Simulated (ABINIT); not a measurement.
**Quasiparticle gap of SnS2 (Berndtite-2T) in ABINIT**

Aim: the G0W0 gap of SnS2 (Berndtite-2T) on PBEsol, step by step.

Main program and level: ABINIT 10.8.3; PBEsol and many-body steps on it, plane waves.

Most raw output is cut from this account.

The database entry behind the starting cell differs from later determinations by our own check (c about 0.5 % short), so it need not match the best structure at ambient conditions.

## (1) The starting structure

The structure is trigonal, space group P-3m1 (No. 164). Conventional cell: a = 3.639 Å, b = 3.639 Å, c = 5.868 Å, α = 90.00°, β = 90.00°, γ = 120.00°. Nearest to Sn lie 6 S at 2.56 Å. Nearest to S lie 3 Sn at 2.56 Å. Farther neighbours and most contacts between anions are not listed.

The cell and positions come from the Crystallography Open Database and are kept as given unless a step says otherwise.

## (2) Ground state

This step: ABINIT 10.8.3; DFT, PBEsol, plane waves, norm-conserving pseudopotentials.

The ground-state density comes first.

run.abi reads:

```
acell 3*1.0 Angstrom
rprim 
  3.639000000016 -0.000000000004 0.000000000000
  -1.819500000005 3.151466444388 0.000000000000
  0.000000000000 0.000000000000 5.868000000000
ntypat 2
znucl 50 16
natom 3
typat 1 2 2
xred 
  0.000000000000 0.000000000000 0.000000000000
  0.333333333333 0.666666666667 0.250000000000
  0.666666666667 0.333333333333 0.750000000000
pp_dirpath "pseudos"
pseudos "Sn.upf, S.upf"
ecut 38
ngkpt 6 6 4
nshiftk 1
shiftk 0 0 0
kptopt 1
chksymbreak 0
nband 22
occopt 1
tolvrs 1e-10
nstep 60
prtwf 0
indata_prefix "in"
outdata_prefix "out"
tmpdata_prefix "tmp"
```

Launch:

```bash
$ OMP_NUM_THREADS=1 mpirun -n 4 abinit run.abi > log
```

It took 28 s on 4 MPI ranks of Arm Neoverse V1, shared host; peak memory 0.39 GiB.

Numbers from this step:

```
total energy               : -6625.9589 eV
gap                        : 1.366 eV
k of the valence top       : 0, 0, 0
k of the conduction bottom : 0.5, 0, 0.25
least direct gap           : 1.859 eV
pressure                   : -4.207 GPa
```

The gap is indirect, with the least direct gap 0.49 eV higher.

The cutoff was set for levels, not for stress, so the pressure can be off by some GPa.

## (3) Bands along the symmetry lines

Levels along a band path, at the cheap level, show where the edges lie and whether the meshes to come will hold them.

run.abi reads:

```
acell 3*1.0 Angstrom
rprim 
  3.639000000016 -0.000000000004 0.000000000000
  -1.819500000005 3.151466444388 0.000000000000
  0.000000000000 0.000000000000 5.868000000000
ntypat 2
znucl 50 16
natom 3
typat 1 2 2
xred 
  0.000000000000 0.000000000000 0.000000000000
  0.333333333333 0.666666666667 0.250000000000
  0.666666666667 0.333333333333 0.750000000000
pp_dirpath "pseudos"
pseudos "Sn.upf, S.upf"
ecut 38
iscf -2
irdden 1
kptopt 0
nkpt 75
kpt 
  0.00000000 0.00000000 0.00000000
  0.06250000 0.00000000 0.00000000
  0.12500000 0.00000000 0.00000000
  0.18750000 0.00000000 0.00000000
  0.25000000 0.00000000 0.00000000
  0.31250000 0.00000000 0.00000000
  0.37500000 0.00000000 0.00000000
  0.43750000 0.00000000 0.00000000
  0.50000000 0.00000000 0.00000000
  0.47916667 0.04166667 0.00000000
  0.45833333 0.08333333 0.00000000
  0.43750000 0.12500000 0.00000000
  0.41666666 0.16666666 0.00000000
  0.39583333 0.20833333 0.00000000
  0.37500000 0.25000000 0.00000000
  0.35416666 0.29166666 0.00000000
  0.33333333 0.33333333 0.00000000
  0.29166666 0.29166666 0.00000000
  0.25000000 0.25000000 0.00000000
  0.20833333 0.20833333 0.00000000
  0.16666666 0.16666666 0.00000000
  0.12500000 0.12500000 0.00000000
  0.08333333 0.08333333 0.00000000
  0.04166667 0.04166667 0.00000000
  0.00000000 0.00000000 0.00000000
  0.00000000 0.00000000 0.06250000
  0.00000000 0.00000000 0.12500000
  0.00000000 0.00000000 0.18750000
  0.00000000 0.00000000 0.25000000
  0.00000000 0.00000000 0.31250000
  0.00000000 0.00000000 0.37500000
  0.00000000 0.00000000 0.43750000
  0.00000000 0.00000000 0.50000000
  0.06250000 0.00000000 0.50000000
  0.12500000 0.00000000 0.50000000
  0.18750000 0.00000000 0.50000000
  0.25000000 0.00000000 0.50000000
  0.31250000 0.00000000 0.50000000
  0.37500000 0.00000000 0.50000000
  0.43750000 0.00000000 0.50000000
  0.50000000 0.00000000 0.50000000
  0.47916667 0.04166667 0.50000000
  0.45833333 0.08333333 0.50000000
  0.43750000 0.12500000 0.50000000
  0.41666666 0.16666666 0.50000000
  0.39583333 0.20833333 0.50000000
  0.37500000 0.25000000 0.50000000
  0.35416666 0.29166666 0.50000000
  0.33333333 0.33333333 0.50000000
  0.29166666 0.29166666 0.50000000
  0.25000000 0.25000000 0.50000000
  0.20833333 0.20833333 0.50000000
  0.16666666 0.16666666 0.50000000
  0.12500000 0.12500000 0.50000000
  0.08333333 0.08333333 0.50000000
  0.04166667 0.04166667 0.50000000
  0.00000000 0.00000000 0.50000000
  0.50000000 0.00000000 0.50000000
  0.50000000 0.00000000 0.43750000
  0.50000000 0.00000000 0.37500000
  0.50000000 0.00000000 0.31250000
  0.50000000 0.00000000 0.25000000
  0.50000000 0.00000000 0.18750000
  0.50000000 0.00000000 0.12500000
  0.50000000 0.00000000 0.06250000
  0.50000000 0.00000000 0.00000000
  0.33333333 0.33333333 0.50000000
  0.33333333 0.33333333 0.43750000
  0.33333333 0.33333333 0.37500000
  0.33333333 0.33333333 0.31250000
  0.33333333 0.33333333 0.25000000
  0.33333333 0.33333333 0.18750000
  0.33333333 0.33333333 0.12500000
  0.33333333 0.33333333 0.06250000
  0.33333333 0.33333333 0.00000000
istwfk *1
nband 27
nbdbuf 5
tolwfr 1e-07
nstep 50
prtwf 0
prtvol 0
indata_prefix "in"
outdata_prefix "out"
tmpdata_prefix "tmp"
```

Run time: 37 s. Hardware: 4 MPI ranks; peak memory 0.42 GiB; 2.5 min of CPU time.

Numbers from this step:

```yaml
gap: 1.322 eV
k_of_the_valence_top: 0.0417, 0.0417, 0
k_of_the_conduction_bottom: 0.5, 0, 0.3125
least_direct_gap: 1.859 eV
```

The gap is 1.322 eV, −0.044 eV from the run before at this level.

Electronic bands along the path, in eV, zero at the top of the highest filled band:

| point | band 14 | band 15 | band 16 | band 17 | band 18 | band 19 | band 20 | band 21 |
| --- | --- | --- | --- | --- | --- | --- | --- | --- |
| Γ | -0.68 | -0.40 | -0.40 | -0.01 | 1.85 | 3.50 | 5.33 | 5.33 |
| halfway | -2.25 | -1.93 | -0.21 | -0.17 | 2.53 | 4.57 | 6.08 | 6.20 |
| M | -2.82 | -2.63 | -1.10 | -0.32 | 1.63 | 4.33 | 5.76 | 6.03 |
| halfway | -3.28 | -2.78 | -1.24 | -1.15 | 2.03 | 5.70 | 5.92 | 6.67 |
| K | -3.66 | -3.31 | -1.48 | -1.48 | 1.94 | 6.91 | 6.91 | 7.67 |
| halfway | -3.39 | -1.34 | -1.22 | -0.17 | 2.73 | 5.61 | 5.66 | 6.36 |
| Γ | -0.68 | -0.40 | -0.40 | -0.01 | 1.85 | 3.50 | 5.33 | 5.33 |
| halfway | -0.73 | -0.73 | -0.32 | -0.32 | 2.57 | 3.54 | 5.19 | 5.19 |
| A | -0.77 | -0.77 | -0.26 | -0.26 | 3.05 | 3.58 | 5.06 | 5.06 |
| halfway | -1.78 | -1.67 | -1.37 | -0.43 | 2.27 | 5.02 | 6.17 | 6.33 |
| L | -2.46 | -1.87 | -0.78 | -0.68 | 1.40 | 4.55 | 5.40 | 6.22 |
| halfway | -3.54 | -2.66 | -0.60 | -0.42 | 2.30 | 5.07 | 5.81 | 6.18 |
| H | -4.19 | -3.70 | -0.38 | -0.38 | 3.02 | 5.24 | 5.24 | 6.99 |
| halfway | -2.69 | -1.81 | -0.90 | -0.80 | 2.71 | 5.24 | 6.25 | 6.33 |
| A | -0.77 | -0.77 | -0.26 | -0.26 | 3.05 | 3.58 | 5.06 | 5.06 |
| jump to L | -2.46 | -1.87 | -0.78 | -0.68 | 1.40 | 4.55 | 5.40 | 6.22 |
| halfway | -2.55 | -2.43 | -0.76 | -0.50 | 1.36 | 4.42 | 6.10 | 6.42 |
| M | -2.82 | -2.63 | -1.10 | -0.32 | 1.63 | 4.33 | 5.76 | 6.03 |
| jump to H | -4.19 | -3.70 | -0.38 | -0.38 | 3.02 | 5.24 | 5.24 | 6.99 |
| halfway | -3.96 | -3.51 | -0.92 | -0.92 | 2.45 | 6.00 | 6.00 | 7.34 |
| K | -3.66 | -3.31 | -1.48 | -1.48 | 1.94 | 6.91 | 6.91 | 7.67 |

## (4) Empty states on the mesh, 3×3×2 mesh, 157 bands

The sums over transitions need many empty states on a uniform mesh; this step solves for them.

run.abi reads:

```
acell 3*1.0 Angstrom
rprim 
  3.639000000016 -0.000000000004 0.000000000000
  -1.819500000005 3.151466444388 0.000000000000
  0.000000000000 0.000000000000 5.868000000000
ntypat 2
znucl 50 16
natom 3
typat 1 2 2
xred 
  0.000000000000 0.000000000000 0.000000000000
  0.333333333333 0.666666666667 0.250000000000
  0.666666666667 0.333333333333 0.750000000000
pp_dirpath "pseudos"
pseudos "Sn.upf, S.upf"
ecut 38
ngkpt 3 3 2
nshiftk 1
shiftk 0 0 0
kptopt 1
chksymbreak 0
iscf -2
irdden 1
istwfk *1
nband 157
nbdbuf 14
tolwfr 1e-09
nstep 60
prtvol 0
indata_prefix "in"
outdata_prefix "out"
tmpdata_prefix "tmp"
```

Elapsed: 54 s, on 4 MPI ranks; peak memory 0.36 GiB.

Numbers from this step:

```yaml
gap: 1.819 eV
k_of_the_valence_top: 0, 0, 0
k_of_the_conduction_bottom: 0.3333, 0, 0.5
least_direct_gap: 1.859 eV
k_points_computed: 6
lowest_point_of_the_top_converged_band_above_the_valence_top: 78.8910 eV
```

On this mesh the gap is 1.819 eV. The earlier step found 1.366 eV, so this mesh misses an edge.

## (5) Screening, 3×3×2 mesh, 143 bands, screening to 166 eV

The RPA dielectric matrix is built and inverted for each q.

This step: RPA screening on PBEsol, plane waves, norm-conserving pseudopotentials.

Edit run.abi of step 4 so:

```diff
@@ -21,10 +21,11 @@
 chksymbreak 0
-iscf -2
-irdden 1
 istwfk *1
-nband 157
-nbdbuf 14
-tolwfr 1e-09
-nstep 60
-prtvol 0
+occopt 1
+irdwfk 1
+optdriver 3
+nband 143
+ecuteps 6.1
+inclvkb 2
+awtr 1
+symchi 1
 indata_prefix "in"
```

Elapsed: 31 s, on 4 MPI ranks; peak memory 0.89 GiB; 2.1 min of CPU time.

This step gave:

```
ε∞ with local fields, on this mesh, along the program's q direction : 11.88
the same without local fields                                       : 13.77
plasma frequency                                                    : 26.39 eV
plane waves in the screening matrix                                 : 313
```

Local fields lower ε∞ by 14 %. On a Γ-centred mesh this coarse the value itself is usually too large, while a short band sum pulls it down.

## (6) Self-energy, 3×3×2 mesh, 143 bands, screening to 166 eV

The self-energy is evaluated for the states that the input lists, and the levels follow from it, in one-shot runs by the linearised quasiparticle equation.

This step: G0W0 on PBEsol, plane waves, norm-conserving pseudopotentials.

Edit run.abi of step 5 so:

```diff
@@ -24,8 +24,19 @@
 irdwfk 1
-optdriver 3
+optdriver 4
 nband 143
+gwcalctyp 0
+ecutsigx 38
+symsigma 1
+nkptgw 3
+kptgw 
+  0.0000000000 0.0000000000 0.0000000000
+  0.3333333333 0.0000000000 0.5000000000
+  0.0000000000 0.0000000000 0.5000000000
+bdgw 
+  15 19
+  16 19
+  16 19
 ecuteps 6.1
-inclvkb 2
-awtr 1
-symchi 1
+irdscr 1
+ppmodel 1
 indata_prefix "in"
```

Run time: 21 s. Hardware: 4 MPI ranks; peak memory 0.86 GiB.

This step gave:

| Quantity | Value |
| --- | --- |
| G0W0 gap on the points computed | 2.811 eV |
| starting gap on the mesh | 1.819 eV |
| k of the valence top | 0, 0, 0 |
| k of the conduction bottom | 0.3333, 0, 0.5 |
| Z at the valence top | 0.771 |
| Z at the conduction bottom | 0.795 |
| least direct G0W0 gap on the computed points | 2.878 eV |

The gap on the mesh goes from 1.82 eV to 2.81 eV, a correction of +0.99 eV. The start differs from the 1.37 eV found before because the two sample other k points.

Limits: finite bands, cutoff and mesh; no spin-orbit coupling; coarse k mesh. v1 is the top filled band, c1 the lowest empty one. The levels before and after the correction (eV, zero at the valence-band top of each column):

|  | conduction bottom | valence top |
| --- | --- | --- |
| Kohn-Sham | 1.82 | 0.00 |
| G0W0 | 2.81 | 0.00 |

|  | level | energy (eV) |
| --- | --- | --- |
| Kohn-Sham | Γ v3-v2 | -0.389 |
| Kohn-Sham | Γ v1 | 0.000 |
| Kohn-Sham | Γ c1 | 1.859 |
| Kohn-Sham | Γ c2 | 3.508 |
| Kohn-Sham | (0.333 0 0.5) v2 | -1.100 |
| Kohn-Sham | (0.333 0 0.5) v1 | -0.550 |
| Kohn-Sham | (0.333 0 0.5) c1 | 1.819 |
| Kohn-Sham | (0.333 0 0.5) c2 | 4.846 |
| G0W0 | Γ v3-v2 | -0.354 |
| G0W0 | Γ v1 | 0.000 |
| G0W0 | Γ c1 | 2.878 |
| G0W0 | Γ c2 | 4.532 |
| G0W0 | (0.333 0 0.5) v2 | -1.124 |
| G0W0 | (0.333 0 0.5) v1 | -0.538 |
| G0W0 | (0.333 0 0.5) c1 | 2.811 |
| G0W0 | (0.333 0 0.5) c2 | 5.813 |

## (7) Where the time went

Times are wall times on 4 MPI ranks of Arm Neoverse V1, shared host, good to a factor of about two.

| step | time | share | memory (GiB) |
| --- | --- | --- | --- |
| ground state | 28 s | 17 % | 0.39 |
| bands along the symmetry lines | 37 s | 22 % | 0.42 |
| empty states on the mesh | 54 s | 32 % | 0.36 |
| screening | 31 s | 18 % | 0.89 |
| self-energy | 21 s | 12 % | 0.86 |

## (8) Results

- PBEsol gap: 1.32 eV, indirect
- G0W0 gap on the mesh: 2.81 eV
- G0W0 gap over the zone (rigid shift): 2.31 eV
- GW settings: 3×3×2 mesh, 143 bands, screening to 166 eV, Godby-Needs plasmon pole
- known limits: not at the basis limit; no spin-orbit coupling; coarse k mesh

In words: G0W0 moves the gap on the mesh from 1.82 eV to 2.81 eV (+0.99 eV), with Z of 0.77 and 0.80 at the edges. The mesh misses the band edges by 0.50 eV in all; a rigid shift gives 2.31 eV for the zone. Local fields lower the RPA ε∞ on this mesh from 13.77 to 11.88; a Γ-centred mesh this coarse tends to raise both, most where the direct gap is narrow, while a short band sum lowers them. Only 3 of the mesh's irreducible points were corrected, so a valley elsewhere could overtake. Bands and cutoff are finite, so the gap is not at the basis limit. The miss can reach some tenths of an eV and take either sign; the mesh is an error of its own. In the G0W0 run levels were corrected at 3 k points alone, so a gap called «on the mesh» is the least over those, and an edge elsewhere would be missed. A denser mesh or path gives a starting gap of 1.32 eV: the GW mesh misses a band edge, so its gaps are not the fundamental one. The 3×3×2 mesh is coarse for this cell, which bears on the long-range parts of exchange and screening. The many-body steps are scalar-relativistic: spin-orbit coupling is not in them.

[Paths, hosts, dates, memory and timing lines, banners, echoed tables and standing remarks are left out of the program output.]

[Logs are printed without paths, hosts, clocks, repeated set-up lines and the standing remarks that a program may print on its own settings, such as how far it seeks lower states.]

[Runs of the session that timed out or met a known fault of the program may be left out.]

[Hosts, paths, dates, database ids (printed as entryN), source tags and the programs' standing remarks are cut or masked in the printed files.]

[G0W0 gaps are taken among the corrected bands and points alone; a level outside them can change the order at an edge.]

[Where the unnamed code stands beside ABINIT at settings called matched, ABINIT's density can come from a denser mesh and the files from another edition; pairs whose starting gaps differed by over 0.03 eV were left out, so agreement reads better than it is.]
